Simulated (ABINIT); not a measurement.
In doubt: a PseudoDojo file used here is known to give poor structures and forces, which bears on pressures, cells, forces and phonons.

A series of runs on CuI (Marshite).

The database entry behind the starting cell differs from later determinations by our own check (about 0.15 % long (mineral sample)), so it need not match the best structure at ambient conditions.

The structure is cubic, space group F-43m (No. 216). Conventional cell: a = 6.063 Å, b = 6.063 Å, c = 6.063 Å, α = 90.00°, β = 90.00°, γ = 90.00°. Nearest to Cu lie 4 I at 2.63 Å. Nearest to I lie 4 Cu at 2.63 Å. Farther neighbours and most contacts between anions are not listed.

```xyz
2
Lattice="0.0000 3.0315 3.0315 3.0315 0.0000 3.0315 3.0315 3.0315 0.0000" Properties=species:S:1:pos:R:3 pbc="T T T"
Cu    1.5157    1.5157    1.5157
I     0.0000    0.0000    0.0000
```

The cell and positions come from the Crystallography Open Database and are kept as given unless a step says otherwise. Spin-orbit coupling is left out unless a run names it.

Binding of the lowest exciton below the direct gap on several meshes. The term is the screened Coulomb energy of one cell of the mesh. Program: ABINIT 10.8.3.

```csv
run,mesh cell's Coulomb term (eV),binding (eV)
12×12×12,0.1353,0.141
8×8×8,0.2029,0.209
6×6×6,0.2706,0.276
4×4×4,0.4058,0.401
```

Question: Fit the values against the mesh cell's Coulomb term by a straight line and predict the withheld run, 10×10×10 (mesh cell's Coulomb term = 0.1623). How good is the prediction?

Least squares: the means are x = 0.2536 and y = 0.257 eV; Σ(x − x̄)(y − ȳ) = 0.03847 and Σ(x − x̄)² = 0.04003, so the slope is 0.9609.

binding: 0.013 +0.9609 x eV, with an r.m.s. residual of 0.002 eV. It predicts 0.169 eV; the run gave 0.168 eV, a miss of −0.001 eV, 0 % of the range of the series. The prediction is good.

The binding follows the mesh's own term while the mesh is too coarse to resolve the exciton, and levels off only beyond that, so no converged binding can be read from this line.

Limits: not at the basis limit; d shell near the gap, gap tends to lie low; no spin-orbit coupling.

Wall times in the study that this comes from, which may hold more runs than are used here (ABINIT, PBE, CuI, 2 atoms, cutoff 42 Ha), all on 8 MPI ranks of Arm Neoverse V2, shared host:

| run | k-mesh | bands | empty bands | screening cutoff | wall time |
| --- | --- | --- | --- | --- | --- |
| SCF | 6×6×6 | – | – | – | 10 s |
| states at fixed density | 4×4×4 | 147 | – | – | 76 s |
| BSE | 4×4×4 | 14 | 1 | 3 Ha | 2.9 s |
| states at fixed density | 6×6×6 | 25 | – | – | 5.4 s |
| BSE | 6×6×6 | 14 | 1 | 3 Ha | 8.8 s |
| states at fixed density | 8×8×8 | 25 | – | – | 8.7 s |
| BSE | 8×8×8 | 14 | 1 | 3 Ha | 45 s |
| states at fixed density | 10×10×10 | 25 | – | – | 12 s |
| BSE | 10×10×10 | 14 | 1 | 3 Ha | 3.4 min |
| states at fixed density | 12×12×12 | 25 | – | – | 17 s |
| BSE | 12×12×12 | 14 | 1 | 3 Ha | 13 min |

Each time is that of one step. Some steps read the files of earlier runs, which need not all be listed here.

[Paths, hosts, dates, memory and timing lines, banners, echoed tables and standing remarks are left out of the program output.]

[Logs are printed without paths, hosts, clocks, repeated set-up lines and the standing remarks that a program may print on its own settings, such as how far it seeks lower states.]

[Runs of the session that timed out or met a known fault of the program may be left out.]

[Hosts, paths, dates, database ids (printed as entryN), source tags and the programs' standing remarks are cut or masked in the printed files.]

[G0W0 gaps are taken among the corrected bands and points alone; a level outside them can change the order at an edge.]

[Where the unnamed code stands beside ABINIT at settings called matched, ABINIT's density can come from a denser mesh and the files from another edition; pairs whose starting gaps differed by over 0.03 eV were left out, so agreement reads better than it is.]
